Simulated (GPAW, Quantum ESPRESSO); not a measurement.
# O K-edge XANES of KClO3 (R3m), part 3 of 6

Aim: the O K edge of KClO3 (R3m) by two routes, a Lanczos recursion (XSpectra) and a sum over empty bands (GPAW), to see which features are robust.

Quantum ESPRESSO 7.5 and GPAW 26.7.0; core-hole supercells, plane-wave PAW LDA.

So far. Step 2 (The field without a hole (Quantum ESPRESSO)): The mesh shows a gap of 5.08 eV, so the hole is first treated in a charged cell, without the excited electron. Step 3 (Spectrum without a core hole, O atom 3 (Quantum …): Main maxima below 24 eV (height): 1.6 eV (2.79), 3.7 eV (1.03), 5.1 eV (1.37), 7.5 eV (0.87), 9.8 eV (1.17) and 21.1 eV (0.90). A K edge sees empty p states on the absorber.

## Step 8: Spectrum with FCH, O atom 3 (Quantum ESPRESSO)

Level of this step: X-ray absorption near-edge structure, plane-wave PAW LDA, one-electron final states by a Lanczos continued fraction (Quantum ESPRESSO).

The Lanczos recursion gives the spectrum without computing empty bands; each polarisation needs a run of its own on the full k mesh. xe0 is set between filled and empty states, and states below it are cut. The file of filecore holds the core orbital, taken from the hole-free data set.

xspectra.in

```
&input_xspectra
   calculation='xanes_dipole', edge='K'
   prefix='x', outdir='tmp', xiabs=3, xe0=3.5567
   xonly_plot=.false., x_save_file='xanes.sav'
   xniter=3000, xcheck_conv=20, xerror=0.005
   xcoordcrys=.false., xepsilon(1)=1, xepsilon(2)=0, xepsilon(3)=0
/
&plot
   xnepoint=413, xemin=-10, xemax=45, terminator=.true., cut_occ_states=.true.
   xgamma=0.4
/
&pseudos
   filecore='../O.wfc'
/
&cut_occ
   cut_desmooth=0.1, cut_stepl=0.05, cut_stepu=0.05, cut_ierror=1e-5
/
5 5 5 0 0 0
```

xspectra_1.in, as its differences from xspectra.in of step 8:

```diff
@@ -5,3 +5,3 @@
    xniter=3000, xcheck_conv=20, xerror=0.005
-   xcoordcrys=.false., xepsilon(1)=1, xepsilon(2)=0, xepsilon(3)=0
+   xcoordcrys=.false., xepsilon(1)=0, xepsilon(2)=1, xepsilon(3)=0
 /
```

xspectra_2.in, as its differences from xspectra_1.in of step 8:

```diff
@@ -5,3 +5,3 @@
    xniter=3000, xcheck_conv=20, xerror=0.005
-   xcoordcrys=.false., xepsilon(1)=0, xepsilon(2)=1, xepsilon(3)=0
+   xcoordcrys=.false., xepsilon(1)=0, xepsilon(2)=0, xepsilon(3)=1
 /
```

The run is started by

```bash
OMP_NUM_THREADS=1 mpirun --oversubscribe --bind-to none -np 4 xspectra.x -nk 4 -in xspectra.in > xspectra.out
```

The program printed:

```text
     [... banner and references ...]
Reading input_file

     calculation: xanes_dipole

     xepsilon  [cartesian coordinates]:   1.000000   0.000000   0.000000

     xonly_plot: FALSE
        => complete calculation: Lanczos + spectrum plot

     filecore (core-wavefunction file): ../O.wfc

     main plot parameters:
        cut_occ_states: TRUE
        gamma_mode:  constant
        -> using xgamma [eV]:  0.40
        xemin [eV]: -10.00
        xemax [eV]:  45.00
        xnepoint:  413
        xe0 [eV]:   3.556700 (energy zero read in input file)

     WARNING: variable ef_r is obsolete

                      Reading SCF save directory: x.save

     tmp/x.save/

     Exchange-correlation= PZ
                           (   1   1   0   0   0   0   0)

     G-vector sticks info

                           Getting the Fermi energy

     From SCF save directory:
        ehomo [eV]:    2.1864 (highest occupied level)
        elumo [eV]:    4.9269 (lowest occupied level)
        ef    [eV]:    2.1864

     -> ef (in eV) will be written in x_save_file

                           Energy zero of the spectrum

     -> ef will NOT be used as energy zero of the spectrum
       (because xe0 read in input file)

     G-vector sticks info

     bravais-lattice index     =            0
     lattice parameter (alat)  =      11.0058  a.u.
     unit-cell volume          =    1203.2262 (a.u.)^3
     number of atoms/cell      =           10
     number of atomic types    =            4
     number of electrons       =        68.00
     number of Kohn-Sham states=           38
     kinetic-energy cutoff     =      50.0000  Ry
     charge density cutoff     =     360.0000  Ry
     Exchange-correlation= PZ
                           (   1   1   0   0   0   0   0)

     celldm(1)=  11.005796  celldm(2)=   0.000000  celldm(3)=   0.000000
     celldm(4)=   0.000000  celldm(5)=   0.000000  celldm(6)=   0.000000

     crystal axes: (cart. coord. in units of alat)
               a(1) = (  -1.000000   0.000000   0.000000 )
               a(2) = (   0.500000  -0.866025   0.000000 )
               a(3) = (   0.500000  -0.288675   1.042203 )

     reciprocal axes: (cart. coord. in units 2 pi/alat)
               b(1) = ( -1.000000 -0.577350  0.319835 )
               b(2) = ( -0.000000 -1.154701 -0.319835 )
               b(3) = (  0.000000  0.000000  0.959506 )

     ../pp/K.lda-spn-kjpaw.UPF
     Pseudo is Projector augmented-wave + core cor, Zval =  9.0
     Shape of augmentation charge: PSQ
     Using radial grid of 1165 points,  6 beta functions with:
                l(1) =   0
                l(2) =   0
                l(3) =   1
                l(4) =   1
                l(5) =   2
[...]
Q(r) pseudized with 0 coefficients

     PseudoPot. #2 for Cl:     Pseudo is Projector augmented-wave + core cor, Zval =  7.0

     ../pp/O.lda-n-kjpaw-1sch.UPF
     Pseudo is Projector augmented-wave + core cor, Zval =  7.0
     Shape of augmentation charge: PSQ
     Using radial grid of 1095 points,  4 beta functions with:
[...]
Q(r) pseudized with 0 coefficients

     ../pp/O.lda-n-kjpaw.UPF
     Pseudo is Projector augmented-wave + core cor, Zval =  6.0
     Shape of augmentation charge: PSQ
     Using radial grid of 1095 points,  4 beta functions with:
[...]
l(2) =   0
                l(3) =   1
                l(4) =   1
     Q(r) pseudized with 0 coefficients

     atomic species   valence    mass     pseudopotential
     K                 9.00     1.00000     K ( 1.00)
     Cl                7.00     1.00000     Cl( 1.00)
     O0                7.00     1.00000     O ( 1.00)
     O                 6.00     1.00000     O ( 1.00)

      2 Sym. Ops. (no inversion) found

   Cartesian axes

     site n.     atom                  positions (alat units)
         1        K      tau(   1) = (   0.0000000  -0.5773503   0.4921225  )
         2        K      tau(   2) = (  -0.5000000  -0.2886751   1.0132239  )
[...]
6        O      tau(   6) = (  -0.5000000  -0.5289158   0.3409906  )
         7        O      tau(   7) = (   0.2919455  -0.7459051   0.8620920  )
         8        O      tau(   8) = (  -0.7080545  -0.1685548   0.3409906  )
         9        O      tau(   9) = (  -0.2919455  -0.7459051   0.8620920  )
        10        O      tau(  10) = (  -0.2919455  -0.1685548   0.3409906  )

     number of k points=   125

     Number of k-points >= 100: set verbosity='high' to print them.

     Dense  grid:   138837 G-vectors     FFT dimensions: (  72,  72,  80)

     Smooth grid:    57471 G-vectors     FFT dimensions: (  50,  50,  60)

     The potential is recalculated from file :
     tmp/x.save/charge-density

     Starting wfcs are   48 atomic wfcs
     Checking if some PAW data can be deallocated...

               Reading core wavefunction file for the absorbing atom

     ../O.wfc successfully read

                              Attributing the PAW radii
                     for the absorbing atom [units: Bohr radius]

        PAW proj 1: r_paw(l= 0)= 1.95  (1.5*r_cut)
        PAW proj 2: r_paw(l= 0)= 1.95  (1.5*r_cut)
        PAW proj 3: r_paw(l= 1)= 2.03  (1.5*r_cut)
        PAW proj 4: r_paw(l= 1)= 2.03  (1.5*r_cut)

        NB: The calculation will not necessary use all these r_paw values.
            - For a edge in the electric-dipole approximation,
              only the r_paw(l=1) values are used.
            - For a K edge in the electric-quadrupole approximation,
              only the r_paw(l=2) values are used.

            - For a L2 or L3 edge in the electric-quadrupole approximation,

              all projectors (s, p and d) are used.

                          Starting XANES calculation
                     in the electric dipole approximation

     Method of calculation based on the Lanczos recursion algorithm
        - STEP 1: Construction of a kpoint-dependent Lanczos basis,
          in which the Hamiltonian is tridiagonal (each 'iter'
          corresponds to the calculation of one more Lanczos vector)
        - STEP 2: Calculation of the cross-section as a continued fraction
          averaged over the k-points.

     ... Begin STEP 1 ...

        Radial transition matrix element(s) used in the calculation of the
        initial vector of the Lanczos basis (|tilde{phi}_abs> normalized)
        | For PAW proj. (l=1) #1: radial matrix element =   0.161351071
        | For PAW proj. (l=1) #2: radial matrix element =   0.207521030

NB: the    32 k-point are not all listed below because npool=  4
        |-------------------------------------------------------------
        ! k-point #     1:  ( 0.0000,  0.0000,  0.0000),  0.0160,   1
        |-------------------------------------------------------------
 okvan= T
        |   Norm of the initial Lanczos vector: 0.11108052E+00
        |   Estimated error at iter     20:   1.00329958
        |   Estimated error at iter     40:   0.33819979
        |   Estimated error at iter     60:   0.29047970
        |   Estimated error at iter     80:   0.19909372
        |   Estimated error at iter    100:   0.08138014
[...]
!   => CONVERGED at iter    320 with error=  0.00405122
        |-------------------------------------------------------------
        ! k-point #     2:  ( 0.0000,  0.0000,  0.1919),  0.0160,   1
        |-------------------------------------------------------------
 okvan= T
        |   Norm of the initial Lanczos vector: 0.11107170E+00
[...]
!   => CONVERGED at iter    340 with error=  0.00378714
        |-------------------------------------------------------------
     [... 29 further k-points ...]
        ! k-point #    32:  (-0.2000, -0.3464,  0.1919),  0.0160,   1
        |-------------------------------------------------------------
 okvan= T
        |   Norm of the initial Lanczos vector: 0.11106733E+00
[...]
|   Estimated error at iter    360:   0.00592055
        |   Estimated error at iter    380:   0.00750473
        |   Estimated error at iter    400:   0.01109933
        !   => CONVERGED at iter    420 with error=  0.00360546

     Results of STEP 1 successfully written in x_save_file
     x_save_file name:
     ->  xanes.sav
     x_save_file version:  2

     ... End STEP 1 ...

     ... Begin STEP 2 ...

     The spectrum is calculated using the following parameters:
        xe0 [eV]:    3.5567
        the occupied states are elimintate from the spectrum
        xemin [eV]: -10.00
        xemax [eV]:  45.00
        xnepoint:  413
        constant broadening parameter [eV]:    0.400
        Core level energy [eV]:  -543.1
         (from electron binding energy of neutral atoms in X-ray data booklet)

     Cross-section successfully written in xanes.dat

     ... End STEP 2 ...

                                END JOB XSpectra
```

The job ended after 7.6 min (4 MPI ranks of Arm Neoverse N1, shared host; peak memory 0.21 GiB; 30 min of CPU time).

The O K spectrum, O atom 3, full core hole (charged cell) (energy from the lowest empty level; intensity scaled to a mean of 1 over the first 20 eV; the points at xe0, where the cut of filled states can leave a spike, are interpolated; polarised curves are means over the symmetry-equivalent atoms):

| E (eV) | isotropic | ε ⊥ c | ε ∥ c |
| --- | --- | --- | --- |
| -2.0 | 0.20 | 0.24 | 0.11 |
| -1.5 | 0.33 | 0.41 | 0.19 |
| -1.0 | 0.55 | 0.67 | 0.30 |
| -0.5 | 1.29 | 1.59 | 0.69 |
| 0.0 | 3.82 | 4.71 | 2.02 |
| 0.5 | 3.34 | 4.13 | 1.74 |
| 1.0 | 2.38 | 3.04 | 1.06 |
| 1.5 | 2.19 | 2.47 | 1.64 |
| 2.0 | 1.41 | 1.44 | 1.36 |
| 2.5 | 0.69 | 0.72 | 0.62 |
| 3.0 | 0.60 | 0.61 | 0.59 |
| 3.5 | 0.61 | 0.61 | 0.62 |
| 4.0 | 0.63 | 0.63 | 0.62 |
| 4.5 | 0.68 | 0.62 | 0.79 |
| 5.0 | 0.68 | 0.68 | 0.70 |
| 5.5 | 0.93 | 1.07 | 0.64 |
| 6.0 | 0.95 | 1.13 | 0.59 |
| 6.5 | 0.93 | 1.12 | 0.57 |
| 7.0 | 1.12 | 1.30 | 0.76 |
| 7.5 | 0.97 | 1.04 | 0.83 |
| 8.0 | 0.78 | 0.82 | 0.70 |
| 8.5 | 0.83 | 0.82 | 0.86 |
| 9.0 | 0.96 | 0.89 | 1.10 |
| 9.5 | 1.00 | 0.91 | 1.19 |
| 10.0 | 0.87 | 0.81 | 1.00 |
| 10.5 | 0.96 | 0.96 | 0.97 |
| 11.0 | 1.13 | 1.06 | 1.27 |
| 11.5 | 1.06 | 0.92 | 1.34 |
| 12.0 | 0.86 | 0.71 | 1.16 |
| 12.5 | 0.82 | 0.66 | 1.14 |
| 13.0 | 0.78 | 0.63 | 1.09 |
| 13.5 | 0.67 | 0.55 | 0.91 |
| 14.0 | 0.54 | 0.51 | 0.61 |
| 14.5 | 0.53 | 0.55 | 0.47 |
| 15.0 | 0.57 | 0.63 | 0.43 |
| 15.5 | 0.56 | 0.64 | 0.39 |
| 16.0 | 0.63 | 0.75 | 0.39 |
| 16.5 | 0.63 | 0.73 | 0.44 |
| 17.0 | 0.67 | 0.76 | 0.48 |
| 17.5 | 0.84 | 0.92 | 0.70 |
| 18.0 | 0.84 | 0.86 | 0.81 |
| 18.5 | 0.86 | 0.83 | 0.90 |
| 19.0 | 0.96 | 0.93 | 1.03 |
| 19.5 | 1.01 | 0.92 | 1.17 |
| 20.0 | 0.91 | 0.86 | 0.99 |
| 20.5 | 0.86 | 0.89 | 0.79 |
| 21.0 | 0.87 | 0.92 | 0.78 |
| 21.5 | 0.81 | 0.81 | 0.80 |
| 22.0 | 0.77 | 0.77 | 0.79 |
| 22.5 | 0.84 | 0.85 | 0.80 |
| 23.0 | 0.92 | 0.93 | 0.90 |
| 23.5 | 0.85 | 0.83 | 0.90 |
| 24.0 | 0.72 | 0.69 | 0.78 |
| 24.5 | 0.63 | 0.63 | 0.65 |
| 25.0 | 0.61 | 0.63 | 0.56 |
| 25.5 | 0.57 | 0.58 | 0.56 |
| 26.0 | 0.54 | 0.55 | 0.53 |
| 26.5 | 0.57 | 0.59 | 0.53 |
| 27.0 | 0.58 | 0.61 | 0.52 |
| 27.5 | 0.55 | 0.59 | 0.47 |
| 28.0 | 0.51 | 0.54 | 0.45 |
| 28.5 | 0.53 | 0.54 | 0.51 |
| 29.0 | 0.57 | 0.58 | 0.55 |
| 29.5 | 0.59 | 0.59 | 0.59 |
| 30.0 | 0.59 | 0.59 | 0.60 |
| 30.5 | 0.60 | 0.60 | 0.59 |
| 31.0 | 0.57 | 0.58 | 0.56 |
| 31.5 | 0.54 | 0.55 | 0.53 |
| 32.0 | 0.51 | 0.51 | 0.51 |

Main maxima below 24 eV (height): 0.2 eV (4.61), 1.2 eV (2.47), 7.1 eV (1.13), 9.5 eV (1.01), 11.2 eV (1.15) and 19.3 eV (1.01). 

The hole costs E(hole) − E(ground) = 531.02 eV, and the lowest empty level of the hole cell lies at 4.93 eV, which puts the zero at 535.95 eV. One term is added: -8.83 eV, since the hole is spin-paired here and a spin-polarised one costs that much less in the free atom (computed apart). The photon energy is then 527.12 eV. The functional and the charged cell's background leave an error in such absolute values: in the free atom LDA prices this hole 4.1 eV below PBE (computed apart), and PBE is itself good to a few eV.

## Step 9: Another broadening

The final state's lifetime shortens with energy, so measured features broaden above the edge; the saved Lanczos coefficients are redrawn with a width that grows.

xspectra_plot.in

```
&input_xspectra
   calculation='xanes_dipole', edge='K'
   prefix='x', outdir='tmp', xiabs=3, xe0=3.5567
   xonly_plot=.true., x_save_file='xanes.sav'
   xniter=3000, xcheck_conv=20, xerror=0.005
   xcoordcrys=.false., xepsilon(1)=1, xepsilon(2)=0, xepsilon(3)=0
/
&plot
   xnepoint=413, xemin=-10, xemax=45, terminator=.true., cut_occ_states=.true.
   gamma_mode='variable', gamma_energy(1)=4, gamma_energy(2)=25, gamma_value(1)=0.3, gamma_value(2)=2.5
/
&pseudos
   filecore='../O.wfc'
/
&cut_occ
   cut_desmooth=0.1, cut_stepl=0.05, cut_stepu=0.05, cut_ierror=1e-5
/
5 5 5 0 0 0
```

The run is started by

```bash
OMP_NUM_THREADS=1 xspectra.x -in xspectra_plot.in > xspectra_plot.out
```

The program printed:

```text
     [... banner and references ...]
Reading input_file
     -------------------------------------------------------------------------

     calculation: xanes_dipole

     xonly_plot: TRUE
        => only the spectrum plot

     main plot parameters:
        cut_occ_states: TRUE
        gamma_mode:  variable
        -> first, constant up to point ( 4.00, 0.30) [eV]
        -> then, linear up to point (25.00, 2.50) [eV]
        -> finally, constant up to xemax
        xemin [eV]: -10.00
        xemax [eV]:  45.00
        xnepoint:  413
[...]
xemin [eV]: -10.00
        xemax [eV]:  45.00
        xnepoint:  413
        energy-dependent broadening parameter:
         -> first, constant up to point ( 4.00, 0.30) [eV]
         -> then, linear up to point (25.00, 2.50) [eV]
         -> finally, constant up to xemax
        Core level energy [eV]:  -543.1
         (from electron binding energy of neutral atoms in X-ray data booklet)

     Cross-section successfully written in xanes.dat

     -------------------------------------------------------------------------
                                END JOB XSpectra
     -------------------------------------------------------------------------
[key lines of the parts left out:]
Fermi level [eV]:   2.1864
```

Run time: 7.3 s. Hardware: 1 MPI rank; peak memory 0.05 GiB.

With a Lorentzian half width 0.3 eV up to 4 eV, rising linearly to 2.5 eV at 25 eV (counted from xe0, 1.4 eV below the zero used here), the maxima are 0.2 eV (5.79), 1.2 eV (2.69), 7.1 eV (0.99) and 19.5 eV (0.80).

## Step 10: Supercell with XCH, O atom 3 (Quantum ESPRESSO)

The holes are 5.8 Å apart. The excited electron is kept in the cell, where it fills the lowest empty states and screens the hole.

Changed against the first core-hole run: core hole to XCH.

scf.in

```
&control
   calculation='scf', prefix='x', pseudo_dir='../pp', outdir='tmp', tprnfor=.true.
/
&system
   ibrav=0, nat=10, ntyp=4, nbnd=43
   ecutwfc=50, ecutrho=360
   occupations='smearing', smearing='gaussian', degauss=0.003
/
&electrons
   conv_thr=1.0e-07, electron_maxstep=120
   mixing_beta=0.5
/
ATOMIC_SPECIES
K 1.0 K.lda-spn-kjpaw.UPF
Cl 1.0 Cl.lda-nl-kjpaw.UPF
O0 1.0 O.lda-n-kjpaw-1sch.UPF
O 1.0 O.lda-n-kjpaw.UPF
CELL_PARAMETERS angstrom
  -5.82401640 0.00000000 0.00000000
  2.91200820 -5.04374615 0.00000000
  2.91200820 -1.68124872 6.06980680
ATOMIC_POSITIONS crystal
K    0.49073150 0.50926850 0.47219450
K    0.99073150 0.00926850 0.97219450
Cl   0.24456800 0.75543200 0.73370400
Cl   0.74456800 0.25543200 0.23370400
O0   0.41443050 0.00167850 0.82718250
O    0.91443050 0.50167850 0.32718250
O    0.41443050 0.58556950 0.82718250
O    0.91443050 0.08556950 0.32718250
O    0.99832150 0.58556950 0.82718250
O    0.49832150 0.08556950 0.32718250
K_POINTS automatic
4 4 4 0 0 0
```

The run is started by

```bash
OMP_NUM_THREADS=1 mpirun --oversubscribe --bind-to none -np 4 pw.x -nk 4 -in scf.in > scf.out
```

The program printed:

```text
     [... banner and references ...]
[banner, memory and clock lines left out]
using ibrav=0 with symmetry is DISCOURAGED, use correct ibrav instead

     G-vector sticks info

     bravais-lattice index     =            0
     lattice parameter (alat)  =      11.0058  a.u.
     unit-cell volume          =    1203.2262 (a.u.)^3
     number of atoms/cell      =           10
     number of atomic types    =            4
     number of electrons       =        69.00
     number of Kohn-Sham states=           43
     kinetic-energy cutoff     =      50.0000  Ry
     charge density cutoff     =     360.0000  Ry
     scf convergence threshold =      1.0E-07
     mixing beta               =       0.5000
     number of iterations used =            8  plain     mixing
     Exchange-correlation= SLA  PZ   NOGX NOGC
                           (   1   1   0   0   0   0   0)

     celldm(1)=  11.005796  celldm(2)=   0.000000  celldm(3)=   0.000000
     celldm(4)=   0.000000  celldm(5)=   0.000000  celldm(6)=   0.000000

     crystal axes: (cart. coord. in units of alat)
               a(1) = (  -1.000000   0.000000   0.000000 )
               a(2) = (   0.500000  -0.866025   0.000000 )
               a(3) = (   0.500000  -0.288675   1.042203 )

     reciprocal axes: (cart. coord. in units 2 pi/alat)
               b(1) = ( -1.000000 -0.577350  0.319835 )
               b(2) = ( -0.000000 -1.154701 -0.319835 )
               b(3) = (  0.000000  0.000000  0.959506 )

     ../pp/K.lda-spn-kjpaw.UPF
     Pseudo is Projector augmented-wave + core cor, Zval =  9.0
     Shape of augmentation charge: PSQ
     Using radial grid of 1165 points,  6 beta functions with:
[...]
iteration # 12     ecut=    50.00 Ry     beta= 0.50
     Davidson diagonalization with overlap
     ethr =  4.57E-10,  avg # of iterations =  3.9

     End of self-consistent calculation

          k = 0.0000 0.0000 0.0000 (  7207 PWs)   bands (ev):

   -25.5601 -25.4312 -22.9556 -21.9221 -18.8281 -16.8116 -16.7483 -16.7211
    -9.9845  -9.3248  -9.2956  -9.2423  -9.1563  -9.1108  -9.0952  -8.6108
    -6.2461  -5.4755  -5.2779  -4.7762  -4.4067  -4.3743  -2.9334  -2.5437
    -1.0093  -0.6454  -0.5696   0.3322   0.6684   0.7019   0.9093   0.9846
     1.6425   1.7784   6.4372   6.8689   7.0331   7.3499   8.2570   8.5044
     8.6482   9.7629  10.0125

     [... bands of 23 further k-points ...]

     the Fermi energy is     6.7769 ev

!    total energy              =    -627.29432601 Ry
     total all-electron energy =     -5101.035444 Ry
     estimated scf accuracy    <       0.00000002 Ry
     smearing contrib. (-TS)   =      -0.00038961 Ry
     internal energy E=F+TS    =    -627.29393640 Ry

     The total energy is F=E-TS. E is the sum of the following terms:
     one-electron contribution =    -188.92138375 Ry
     hartree contribution      =     126.55439411 Ry
     xc contribution           =     -81.93769615 Ry
     ewald contribution        =    -236.96549209 Ry
     one-center paw contrib.   =    -246.02375852 Ry

     convergence has been achieved in  12 iterations

     Forces acting on atoms (cartesian axes, Ry/au):

     atom    1 type  1   force =     0.00000000   -0.00605760    0.00139254
     atom    2 type  1   force =     0.00000000   -0.00027042    0.00967731
     atom    3 type  2   force =     0.00000000    0.51766128   -0.29539135
[...]
atom    9 type  4   force =     0.03862927   -0.00473053    0.02661430
     atom   10 type  4   force =     0.00821873    0.00385583    0.00750317

     Total force =     0.816234     Total SCF correction =     0.000415

     XML data file, charge density, pseudopotentials, collected wavefunctions
```

Wall time 1.7 min (4 MPI ranks); peak memory 0.29 GiB.

Energy with the hole: -69403.123 eV, cores included.

## Step 11: Excitation energy, O atom 3 (Quantum ESPRESSO)

With the excited electron kept in the cell the system stays neutral, and the energy difference is an excitation energy by itself. In a small cell that electron takes up a good share of the lowest empty band, or all of one, which shifts the value from the true onset.

The total-energy difference is 536.99 eV. With the free-atom term of -8.83 eV for this edge, the photon energy is 528.16 eV.

[end of part 3 of 6]

[Banner, clock and machine lines of the logs are left out without a mark of their own.]

[Logs are printed without paths, hosts, clocks, repeated set-up lines and the standing remarks that a program may print on its own settings, such as how far it seeks lower states.]

[Hosts, paths, dates, database ids (printed as entryN), source tags and the programs' standing remarks are cut or masked in the printed files.]

[Lists of maxima count a maximum above −3 eV only where it reaches 4 % of the highest in the window and stands out from its surroundings by 2 % of it (1.5 % where it reaches 55 %); shoulders and weaker maxima are passed over, and of the rest the first, up to two pre-edge ones and the few strongest are named.]
